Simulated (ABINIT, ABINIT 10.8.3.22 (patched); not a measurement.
# Excitons of H (Cmce): kernels and approximations

Aim: the absorption spectrum of H (Cmce) with electron-hole interaction, and what each part of the kernel does.

Program: ABINIT 10.8.3.22 (patched build). Level of theory: PBEsol and many-body steps on it, plane waves. Results are calculated unless marked as measured.

Most raw output is cut from this account.

**1. Starting point**

The structure is orthorhombic, space group Cmce (No. 64). Conventional cell: a = 5.247 Å, b = 5.134 Å, c = 4.142 Å, α = 90.00°, β = 90.00°, γ = 90.00°. H has 1 H at 0.74 Å nearest.

The cell and positions are those that the Materials Project relaxed with its own functionals (PBE, PBE+U or r2SCAN), kept fixed.

**2. Empty states on the mesh, 4×4×2 mesh, 33 bands**

This step: ABINIT 10.8.3.22 (patched build); DFT, PBEsol, plane waves, norm-conserving pseudopotentials.

The sums over transitions need many empty states on a uniform mesh; this step solves for them.

run.abi

```
acell 3*1.0 Angstrom
rprim 
  2.623481379900 -2.566904816800 0.000000000000
  2.623481379900 2.566904816800 0.000000000000
  0.000000000000 0.000000000000 4.141818000000
ntypat 1
znucl 1
natom 4
typat 1 1 1 1
xred 
  0.953295630000 0.046704370000 0.068508890000
  0.453295630000 0.546704370000 0.431491110000
  0.546704370000 0.453295630000 0.568508890000
  0.046704370000 0.953295630000 0.931491110000
pp_dirpath "pseudos"
pseudos "H.upf"
ecut 32
ngkpt 4 4 2
nshiftk 1
shiftk 0 0 0
kptopt 1
chksymbreak 0
iscf -2
irdden 1
istwfk *1
nband 33
nbdbuf 4
tolwfr 1e-09
nstep 60
prtvol 0
indata_prefix "in"
outdata_prefix "out"
tmpdata_prefix "tmp"
```

Command:

```
abinit run.abi > log
```

Wall time 20 s (1 MPI rank of Intel Xeon Platinum 8259CL at 2.50GHz (Skylake/Cascade Lake), shared host); peak memory 0.08 GiB.

Numbers from this step:

* gap: 9.148 eV
* k of the valence top: 0, 0, 0
* k of the conduction bottom: 0.5, 0, 0.5
* least direct gap: 9.771 eV
* k points computed: 14
* lowest point of the top converged band, above the valence top: 35.95 eV

On this mesh the gap is 9.148 eV.

The density comes from a self-consistent run that is not shown.

**3. Screening, 4×4×2 mesh, 29 bands, screening to 98 eV**

The RPA dielectric matrix is built and inverted for each q.

This step: RPA screening on PBEsol, plane waves, norm-conserving pseudopotentials.

Changes to run.abi since step 2:

```diff
@@ -22,10 +22,11 @@
 chksymbreak 0
-iscf -2
-irdden 1
 istwfk *1
-nband 33
-nbdbuf 4
-tolwfr 1e-09
-nstep 60
-prtvol 0
+occopt 1
+irdwfk 1
+optdriver 3
+nband 29
+ecuteps 3.6
+inclvkb 2
+awtr 1
+symchi 1
 indata_prefix "in"
```

Command:

```
abinit run.abi > log
```

Run time: 14 s. Hardware: 1 MPI rank; peak memory 0.26 GiB.

This step gave:

```
ε∞ with local fields, on this mesh, along the program's q direction : 1.381
the same without local fields                                       : 1.500
plasma frequency                                                    : 9.943 eV
plane waves in the screening matrix                                 : 123
```

Local fields lower ε∞ by 8 %. On a Γ-centred mesh this coarse the value itself is usually too large, while a short band sum pulls it down.

**4. Self-energy, 4×4×2 mesh, 29 bands, screening to 98 eV**

The self-energy is evaluated for the states that the input lists, and the levels follow from it, in one-shot runs by the linearised quasiparticle equation.

This step: G0W0 on PBEsol, plane waves, norm-conserving pseudopotentials.

Changes to run.abi since step 3:

```diff
@@ -25,8 +25,17 @@
 irdwfk 1
-optdriver 3
+optdriver 4
 nband 29
+gwcalctyp 0
+ecutsigx 32
+symsigma 1
+nkptgw 2
+kptgw 
+  0.0000000000 0.0000000000 0.0000000000
+  0.5000000000 0.0000000000 0.5000000000
+bdgw 
+  1 4
+  1 4
 ecuteps 3.6
-inclvkb 2
-awtr 1
-symchi 1
+irdscr 1
+ppmodel 1
 indata_prefix "in"
```

Command:

```
abinit run.abi > log
```

Run time: 7.3 s. Hardware: 1 MPI rank; peak memory 0.27 GiB.

This step gave:

| Item | Value |
| --- | --- |
| G0W0 gap on the points computed | 14.86 eV |
| starting gap on the mesh | 9.148 eV |
| k of the valence top | 0, 0, 0 |
| k of the conduction bottom | 0.5, 0, 0.5 |
| least direct G0W0 gap on the computed points | 15.62 eV |

The gap on the mesh goes from 9.15 eV to 14.86 eV, a correction of +5.71 eV.

The gap opens by 5.710 eV; the next steps shift the empty bands rigidly by 5.710 eV. The least direct G0W0 gap is 15.622 eV, so this shift leaves the direct transitions −0.14 eV off.

**5. Excitons**

Optical absorption needs the electron-hole interaction, solved here in a basis of vertical transitions on the mesh.

This step: Bethe-Salpeter equation on PBEsol with a scissors shift, plane waves, norm-conserving pseudopotentials.

Changes to run.abi since step 4:

```diff
@@ -25,17 +25,17 @@
 irdwfk 1
-optdriver 4
-nband 29
-gwcalctyp 0
-ecutsigx 32
-symsigma 1
-nkptgw 2
-kptgw 
-  0.0000000000 0.0000000000 0.0000000000
-  0.5000000000 0.0000000000 0.5000000000
-bdgw 
-  1 4
-  1 4
+optdriver 99
+bs_calctype 1
+mbpt_sciss 5.710 eV
+bs_loband 1
+nband 8
+bs_exchange_term 1
+bs_coulomb_term 11
+bs_coupling 0
+bs_algorithm 1
+bs_freq_mesh 0 21 0.1 eV
+zcut 0.15 eV
 ecuteps 3.6
+ecutwfn 16
+inclvkb 2
 irdscr 1
-ppmodel 1
 indata_prefix "in"
```

Command:

```
abinit run.abi > log
```

The job ended after 15 s (1 MPI rank; peak memory 0.08 GiB).

This step gave:

```yaml
direct_gap_of_the_transition_levels: 15.48 eV
transitions_in_the_window: 384
first_strong_exciton_over_a_fiftieth_of_the_strongest_listed: 12.14 eV
lowest_state: 12.14 eV
binding_of_the_lowest_state_below_the_direct_gap: 3.338 eV
coulomb_term_of_one_mesh_cell: 2.440 eV
```

The binding is 1.4 times the screened Coulomb term of one mesh cell (2.44 eV), so it is not shown settled.

The lowest state lies at 12.143 eV, 3.338 eV under the direct gap.

Lines within 3 meV are set at the lowest of them, and the highest group, which the list may cut short, is left out. Exciton lines, with heights relative to the strongest:

| position (eV) | oscillator strength, relative |
| --- | --- |
| 12.143 | 85 |
| 12.187 | 100 |
| 12.556 | 16 |
| 12.623 | 4.5 |
| 12.732 | 66 |
| 12.897 | 0.7 |
| 13.316 | 3.4 |
| 13.392 | 0.3 |
| 13.489 | 9.2 |
| 13.519 | 8.2 |
| 13.525 | 8.5 |
| 13.547 | 1.3 |
| 13.558 | 0.9 |
| 13.617 | 2.0 |
| 13.666 | 3.7 |

The ε₂ has structure finer than the step of the table below, so its rows give means over 1 eV, whole bins alone (the curve runs from 0 to 20.9 eV). Peaks (eV: height): BSE 12.2: 5.63, 12.7: 2.82, 13.7: 2.35; no electron-hole interaction 16.3: 3.50, 17.2: 2.09, 18.3: 0.967, 19.5: 1.13; Kohn-Sham, no shift 10.6: 3.47, 11.5: 2.08, 12.6: 0.970, 13.8: 1.15, 17.7: 0.786.

Mean over the three Cartesian directions of q; broadening 0.15 eV; transition window only. Limits: finite bands, cutoff and mesh; coarse k mesh; exciton not shown settled in the k mesh. Table of ε₂ by photon energy; means over each step:

| photon energy (eV) | BSE | no electron-hole interaction | Kohn-Sham, no shift |
| --- | --- | --- | --- |
| 1 | 6.6e-4 | 3.1e-4 | 0.00103 |
| 2 | 0.00139 | 6.2e-4 | 0.00216 |
| 3 | 0.00221 | 9.5e-4 | 0.00353 |
| 4 | 0.00322 | 0.00134 | 0.00536 |
| 5 | 0.00455 | 0.00179 | 0.00805 |
| 6 | 0.00640 | 0.00232 | 0.0125 |
| 7 | 0.00924 | 0.00301 | 0.0209 |
| 8 | 0.0140 | 0.00393 | 0.0421 |
| 9 | 0.0233 | 0.00519 | 0.161 |
| 10 | 0.0465 | 0.00705 | 1.80 |
| 11 | 0.153 | 0.00996 | 1.99 |
| 12 | 2.40 | 0.0151 | 0.968 |
| 13 | 1.56 | 0.0256 | 0.744 |
| 14 | 1.70 | 0.0559 | 0.814 |
| 15 | 0.672 | 0.420 | 0.531 |
| 16 | 0.460 | 2.39 | 0.530 |
| 17 | 0.348 | 1.58 | 0.236 |
| 18 | 0.323 | 0.759 | 0.500 |
| 19 | 0.188 | 0.705 | 0.0991 |
| 20 | 0.248 | 0.839 | 0.0426 |

**6. Triplet (no exchange term)**

Changes to run.abi since step 5:

```diff
@@ -29,4 +29,4 @@
 bs_loband 1
-nband 8
-bs_exchange_term 1
+nband 4
+bs_exchange_term 0
 bs_coulomb_term 11
@@ -34,3 +34,3 @@
 bs_algorithm 1
-bs_freq_mesh 0 21 0.1 eV
+bs_freq_mesh 0 19 0.1 eV
 zcut 0.15 eV
```

Command:

```
abinit run.abi > log
```

It took 2.9 s on 1 MPI rank; peak memory 0.07 GiB.

The lowest triplet lies at 11.304 eV; without spin-orbit coupling triplets are dark, so no spectrum is read.

**7. Beyond Tamm-Dancoff**

Changes to run.abi since step 6:

```diff
@@ -30,5 +30,5 @@
 nband 4
-bs_exchange_term 0
+bs_exchange_term 1
 bs_coulomb_term 11
-bs_coupling 0
+bs_coupling 1
 bs_algorithm 1
```

Command:

```
abinit run.abi > log
```

Elapsed: 4 s, on 1 MPI rank; peak memory 0.07 GiB.

This step gave:

```yaml
direct_gap_of_the_transition_levels: 15.48 eV
transitions_in_the_window: 128
lowest_state: 12.31 eV
binding_of_the_lowest_state_below_the_direct_gap: 3.171 eV
coulomb_term_of_one_mesh_cell: 2.440 eV
```

The binding is 1.3 times the screened Coulomb term of one mesh cell (2.44 eV), so it is not shown settled.

The lowest state lies at 12.310 eV, 3.171 eV under the direct gap.

The ε₂ has structure finer than the step of the table below, so its rows give means over 0.5 eV, whole bins alone (the curve runs from 0 to 18.9 eV). Peaks (eV: height): BSE 12.30: 3.32, 13.80: 2.05; no electron-hole interaction 16.30: 3.49, 17.20: 2.06; Kohn-Sham, no shift 10.60: 3.46, 11.50: 2.05.

Mean over the three Cartesian directions of q; broadening 0.15 eV; transition window only. Limits: finite bands, cutoff and mesh; coarse k mesh; exciton not shown settled in the k mesh. ε₂ against photon energy; means over each step:

| photon energy (eV) | BSE | no electron-hole interaction | Kohn-Sham, no shift |
| --- | --- | --- | --- |
| 0.5 | 2.0e-4 | 1.1e-4 | 4.1e-4 |
| 1.0 | 4.0e-4 | 2.2e-4 | 8.1e-4 |
| 1.5 | 6.2e-4 | 3.4e-4 | 0.00125 |
| 2.0 | 8.5e-4 | 4.6e-4 | 0.00172 |
| 2.5 | 0.00110 | 5.8e-4 | 0.00225 |
| 3.0 | 0.00136 | 7.1e-4 | 0.00284 |
| 3.5 | 0.00165 | 8.5e-4 | 0.00354 |
| 4.0 | 0.00198 | 0.00101 | 0.00435 |
| 4.5 | 0.00235 | 0.00116 | 0.00538 |
| 5.0 | 0.00278 | 0.00134 | 0.00665 |
| 5.5 | 0.00331 | 0.00154 | 0.00828 |
| 6.0 | 0.00392 | 0.00177 | 0.0105 |
| 6.5 | 0.00467 | 0.00203 | 0.0136 |
| 7.0 | 0.00561 | 0.00232 | 0.0181 |
| 7.5 | 0.00682 | 0.00266 | 0.0251 |
| 8.0 | 0.00842 | 0.00304 | 0.0371 |
| 8.5 | 0.0106 | 0.00353 | 0.0613 |
| 9.0 | 0.0137 | 0.00410 | 0.128 |
| 9.5 | 0.0182 | 0.00479 | 0.597 |
| 10.0 | 0.0256 | 0.00567 | 1.60 |
| 10.5 | 0.0390 | 0.00675 | 3.07 |
| 11.0 | 0.0679 | 0.00818 | 1.52 |
| 11.5 | 0.158 | 0.0101 | 1.69 |
| 12.0 | 0.975 | 0.0127 | 0.763 |
| 12.5 | 2.08 | 0.0164 | 0.251 |
| 13.0 | 1.30 | 0.0222 | 0.168 |
| 13.5 | 1.39 | 0.0316 | 0.0525 |
| 14.0 | 1.54 | 0.0492 | 0.0297 |
| 14.5 | 0.872 | 0.0901 | 0.0204 |
| 15.0 | 0.449 | 0.263 | 0.0151 |
| 15.5 | 0.521 | 1.20 | 0.0117 |
| 16.0 | 0.127 | 2.61 | 0.00932 |
| 16.5 | 0.0618 | 2.27 | 0.00761 |
| 17.0 | 0.0311 | 1.55 | 0.00633 |
| 17.5 | 0.0194 | 1.22 | 0.00535 |
| 18.0 | 0.0135 | 0.337 | 0.00458 |
| 18.5 | 0.0104 | 0.232 | 0.00395 |

**8. RPA with local fields (no direct term)**

Changes to run.abi since step 7:

```diff
@@ -29,8 +29,8 @@
 bs_loband 1
-nband 4
+nband 8
 bs_exchange_term 1
-bs_coulomb_term 11
-bs_coupling 1
-bs_algorithm 1
-bs_freq_mesh 0 19 0.1 eV
+bs_coulomb_term 0
+bs_coupling 0
+bs_algorithm 2
+bs_freq_mesh 0 21 0.1 eV
 zcut 0.15 eV
@@ -40,2 +40,4 @@
 irdscr 1
+bs_haydock_niter 300
+bs_haydock_tol -0.02 0
 indata_prefix "in"
```

Command:

```
abinit run.abi > log
```

Wall time 3.2 s (1 MPI rank); peak memory 0.07 GiB.

This step gave:

```
direct gap of the transition levels : 15.48 eV
transitions in the window           : 384
```

**9. Model screening**

Changes to run.abi since step 8:

```diff
@@ -31,3 +31,3 @@
 bs_exchange_term 1
-bs_coulomb_term 0
+bs_coulomb_term 21
 bs_coupling 0
@@ -39,3 +39,4 @@
 inclvkb 2
-irdscr 1
+mdf_epsinf 1.38
+irdden 1
 bs_haydock_niter 300
```

Command:

```
abinit run.abi > log
```

Elapsed: 16 s, on 1 MPI rank; peak memory 0.08 GiB.

Numbers from this step:

- direct gap of the transition levels: 15.48 eV
- transitions in the window: 384
- Coulomb term of one mesh cell: 2.440 eV

The ε₂ has structure finer than the step of the table below, so its rows give means over 0.5 eV, whole bins alone (the curve runs from 0 to 20.9 eV). Peaks (eV: height): BSE 12.30: 6.07, 13.70: 2.49; no electron-hole interaction 16.30: 3.50, 17.20: 2.09, 18.30: 0.967, 19.50: 1.13; Kohn-Sham, no shift 10.60: 3.47, 11.50: 2.08, 12.60: 0.970, 13.80: 1.15, 17.70: 0.786.

Mean over the three Cartesian directions of q; broadening 0.15 eV; transition window only. Limits: finite bands, cutoff and mesh; coarse k mesh; exciton not shown settled in the k mesh. Table of ε₂ by photon energy; means over each step:

| photon energy (eV) | BSE | no electron-hole interaction | Kohn-Sham, no shift |
| --- | --- | --- | --- |
| 0.5 | 3.2e-4 | 1.5e-4 | 5.0e-4 |
| 1.0 | 6.5e-4 | 3.1e-4 | 0.00102 |
| 1.5 | 1.0e-3 | 4.6e-4 | 0.00157 |
| 2.0 | 0.00135 | 6.2e-4 | 0.00215 |
| 2.5 | 0.00174 | 7.8e-4 | 0.00279 |
| 3.0 | 0.00216 | 9.5e-4 | 0.00352 |
| 3.5 | 0.00263 | 0.00114 | 0.00435 |
| 4.0 | 0.00314 | 0.00132 | 0.00534 |
| 4.5 | 0.00375 | 0.00156 | 0.00653 |
| 5.0 | 0.00443 | 0.00178 | 0.00800 |
| 5.5 | 0.00525 | 0.00204 | 0.00988 |
| 6.0 | 0.00622 | 0.00232 | 0.0123 |
| 6.5 | 0.00741 | 0.00264 | 0.0157 |
| 7.0 | 0.00891 | 0.00300 | 0.0206 |
| 7.5 | 0.0108 | 0.00343 | 0.0281 |
| 8.0 | 0.0134 | 0.00392 | 0.0408 |
| 8.5 | 0.0169 | 0.00450 | 0.0657 |
| 9.0 | 0.0218 | 0.00517 | 0.133 |
| 9.5 | 0.0293 | 0.00600 | 0.604 |
| 10.0 | 0.0416 | 0.00702 | 1.61 |
| 10.5 | 0.0643 | 0.00828 | 3.09 |
| 11.0 | 0.115 | 0.00989 | 1.53 |
| 11.5 | 0.283 | 0.0120 | 1.72 |
| 12.0 | 1.92 | 0.0149 | 0.845 |
| 12.5 | 3.57 | 0.0190 | 0.715 |
| 13.0 | 1.60 | 0.0252 | 0.780 |
| 13.5 | 1.81 | 0.0352 | 0.618 |
| 14.0 | 1.76 | 0.0534 | 0.903 |
| 14.5 | 0.906 | 0.0952 | 0.794 |
| 15.0 | 0.571 | 0.270 | 0.454 |
| 15.5 | 0.659 | 1.20 | 0.378 |
| 16.0 | 0.411 | 2.63 | 0.613 |
| 16.5 | 0.475 | 2.28 | 0.379 |
| 17.0 | 0.274 | 1.58 | 0.158 |
| 17.5 | 0.473 | 1.27 | 0.561 |
| 18.0 | 0.270 | 0.590 | 0.547 |
| 18.5 | 0.222 | 0.851 | 0.143 |
| 19.0 | 0.164 | 0.612 | 0.108 |
| 19.5 | 0.340 | 0.880 | 0.0785 |
| 20.0 | 0.230 | 0.778 | 0.0330 |
| 20.5 | 0.0974 | 0.632 | 0.0144 |

**10. Empty states on the mesh, 4×4×4 mesh, 18 bands**

This step: DFT, PBEsol, plane waves, norm-conserving pseudopotentials.

run.abi

```
acell 3*1.0 Angstrom
rprim 
  2.623481379900 -2.566904816800 0.000000000000
  2.623481379900 2.566904816800 0.000000000000
  0.000000000000 0.000000000000 4.141818000000
ntypat 1
znucl 1
natom 4
typat 1 1 1 1
xred 
  0.953295630000 0.046704370000 0.068508890000
  0.453295630000 0.546704370000 0.431491110000
  0.546704370000 0.453295630000 0.568508890000
  0.046704370000 0.953295630000 0.931491110000
pp_dirpath "pseudos"
pseudos "H.upf"
ecut 32
ngkpt 4 4 4
nshiftk 1
shiftk 0.11 0.21 0.31
kptopt 3
chksymbreak 0
iscf -2
irdden 1
istwfk *1
nband 18
nbdbuf 4
tolwfr 1e-09
nstep 60
prtvol 0
indata_prefix "in"
outdata_prefix "out"
tmpdata_prefix "tmp"
```

Command:

```
abinit run.abi > log
```

It took 35 s on 1 MPI rank; peak memory 0.12 GiB.

This step gave:

| Item | Value |
| --- | --- |
| gap | 9.263 eV |
| k of the valence top | 0.0275, 0.0525, 0.0775 |
| k of the conduction bottom | 0.0275, -0.4475, -0.4225 |
| least direct gap | 9.830 eV |
| k points computed | 64 |
| lowest point of the top converged band, above the valence top | 22.96 eV |

On this mesh the gap is 9.263 eV.

**11. Denser, shifted k mesh (4×4×4)**

This step: Bethe-Salpeter equation on PBEsol with a scissors shift, plane waves, norm-conserving pseudopotentials.

Changes to run.abi since step 10:

```diff
@@ -22,10 +22,23 @@
 chksymbreak 0
-iscf -2
+istwfk *1
+occopt 1
+irdwfk 1
+optdriver 99
+bs_calctype 1
+mbpt_sciss 5.710 eV
+bs_loband 1
+nband 8
+bs_exchange_term 1
+bs_coulomb_term 21
+bs_coupling 0
+bs_algorithm 2
+bs_freq_mesh 0 22 0.1 eV
+zcut 0.15 eV
+ecuteps 3
+ecutwfn 16
+inclvkb 2
+mdf_epsinf 1.38
 irdden 1
-istwfk *1
-nband 18
-nbdbuf 4
-tolwfr 1e-09
-nstep 60
-prtvol 0
+bs_haydock_niter 300
+bs_haydock_tol -0.02 0
 indata_prefix "in"
```

Command:

```
abinit run.abi > log
```

Run time: 45 s. Hardware: 1 MPI rank; peak memory 0.13 GiB.

Numbers from this step:

```
direct gap of the transition levels : 15.54 eV
transitions in the window           : 768
Coulomb term of one mesh cell       : 1.937 eV
```

**12. Empty states on the mesh, 4×4×4 mesh, 18 bands**

This step: DFT, PBEsol, plane waves, norm-conserving pseudopotentials.

Changes to run.abi since step 11:

```diff
@@ -22,23 +22,10 @@
 chksymbreak 0
+iscf -2
+irdden 1
 istwfk *1
-occopt 1
-irdwfk 1
-optdriver 99
-bs_calctype 1
-mbpt_sciss 5.710 eV
-bs_loband 1
-nband 8
-bs_exchange_term 1
-bs_coulomb_term 21
-bs_coupling 0
-bs_algorithm 2
-bs_freq_mesh 0 22 0.1 eV
-zcut 0.15 eV
-ecuteps 3
-ecutwfn 16
-inclvkb 2
-mdf_epsinf 1.38
-irdden 1
-bs_haydock_niter 300
-bs_haydock_tol -0.02 0
+nband 18
+nbdbuf 4
+tolwfr 1e-09
+nstep 60
+prtvol 0
 indata_prefix "in"
```

Command:

```
abinit run.abi > log
```

Elapsed: 36 s, on 1 MPI rank; peak memory 0.12 GiB.

This step gave:

| Quantity | Value |
| --- | --- |
| gap | 9.263 eV |
| k of the valence top | 0.0275, 0.0525, 0.0775 |
| k of the conduction bottom | 0.0275, -0.4475, -0.4225 |
| least direct gap | 9.830 eV |
| k points computed | 64 |
| lowest point of the top converged band, above the valence top | 22.96 eV |

On this mesh the gap is 9.263 eV.

[end of part 1 of 2]

[Paths, hosts, dates, memory and timing lines, banners, echoed tables and standing remarks are left out of the program output.]

[Logs are printed without paths, hosts, clocks, repeated set-up lines and the standing remarks that a program may print on its own settings, such as how far it seeks lower states.]

[Runs of the session that timed out or met a known fault of the program may be left out.]

[Hosts, paths, dates, database ids (printed as entryN), source tags and the programs' standing remarks are cut or masked in the printed files.]

[G0W0 gaps are taken among the corrected bands and points alone; a level outside them can change the order at an edge.]

[Where the unnamed code stands beside ABINIT at settings called matched, ABINIT's density can come from a denser mesh and the files from another edition; pairs whose starting gaps differed by over 0.03 eV were left out, so agreement reads better than it is.]
